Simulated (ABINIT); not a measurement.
K2Te (Fm-3m), treated twice.

The database entry behind the starting cell differs from later determinations by our own check (0.1 to 0.3 % short, probably kX units), so it need not match the best structure at ambient conditions.

```
K Te
1.0
     0.00000    4.07600    4.07600
     4.07600    0.00000    4.07600
     4.07600    4.07600    0.00000
K Te
2 1
Cartesian
  2.0380 2.0380 2.0380
  6.1140 6.1140 6.1140
  0.0000 0.0000 0.0000
```

The cell and positions come from the Crystallography Open Database and are kept as given unless a step says otherwise. Spin-orbit coupling is left out unless a run names it.

The first (ABINIT, G0W0 on LDA, norm-conserving files, 2×2×2 mesh, 76 bands, screening to 87.1 eV, Godby-Needs plasmon pole) moved the gap on the mesh from 1.96 eV to 3.12 eV.

Question: What gap does the second give (ABINIT, QSGW on LDA, norm-conserving files, 2×2×2 mesh, 76 bands, screening to 87.1 eV, Godby-Needs plasmon pole, carried to self-consistency)?

3.69 eV, that is +0.57 eV from the first. Updating levels and orbitals weakens the screening, and without vertex terms the gap overshoots.

The 2×2×2 mesh is coarse for this cell, which bears on the long-range parts of exchange and screening.

In the updated screening the q = 0 part is built from Kohn-Sham bands under a rigid shift, the other q from the quasiparticle levels.

Wall times in the study that this comes from, which may hold more runs than are used here (ABINIT, LDA, K2Te, 3 atoms, cutoff 39 Ha), on shared hosts:

| run | k-mesh | bands | screening cutoff | frequencies | hardware | runs | wall time |
| --- | --- | --- | --- | --- | --- | --- | --- |
| SCF | 4×4×4 | – | – | – | 8 MPI ranks of Arm Neoverse V1 | 1 | 17 s |
| states at fixed density | 2×2×2 | 82 | – | – | 3 MPI ranks × 2 threads of Arm Neoverse V1 | 1 | 18 s |
| screening | 2×2×2 | 76 | 3.2 Ha | plasmon pole | 8 MPI ranks of Arm Neoverse V1 | 1 | 7.3 s |
| G0W0 self-energy | 2×2×2 | 76 | 3.2 Ha | plasmon pole | 8 MPI ranks of Arm Neoverse V1 | 1 | 5.5 s |
| QSGW self-energy, one cycle | 2×2×2 | 76 | 3.2 Ha | plasmon pole | 8 MPI ranks of Arm Neoverse V1 | 6 | 12 s each |
| screening, one cycle | 2×2×2 | 76 | 3.2 Ha | plasmon pole | 8 MPI ranks of Arm Neoverse V1 | 10 | 4.6 to 6 s each |

Each time is that of one step. Some steps read the files of earlier runs, which need not all be listed here.

[Paths, hosts, dates, memory and timing lines, banners, echoed tables and standing remarks are left out of the program output.]

[Logs are printed without paths, hosts, clocks, repeated set-up lines and the standing remarks that a program may print on its own settings, such as how far it seeks lower states.]

[Runs of the session that timed out or met a known fault of the program may be left out.]

[Hosts, paths, dates, database ids (printed as entryN), source tags and the programs' standing remarks are cut or masked in the printed files.]

[G0W0 gaps are taken among the corrected bands and points alone; a level outside them can change the order at an edge.]

[Where the unnamed code stands beside ABINIT at settings called matched, ABINIT's density can come from a denser mesh and the files from another edition; pairs whose starting gaps differed by over 0.03 eV were left out, so agreement reads better than it is.]
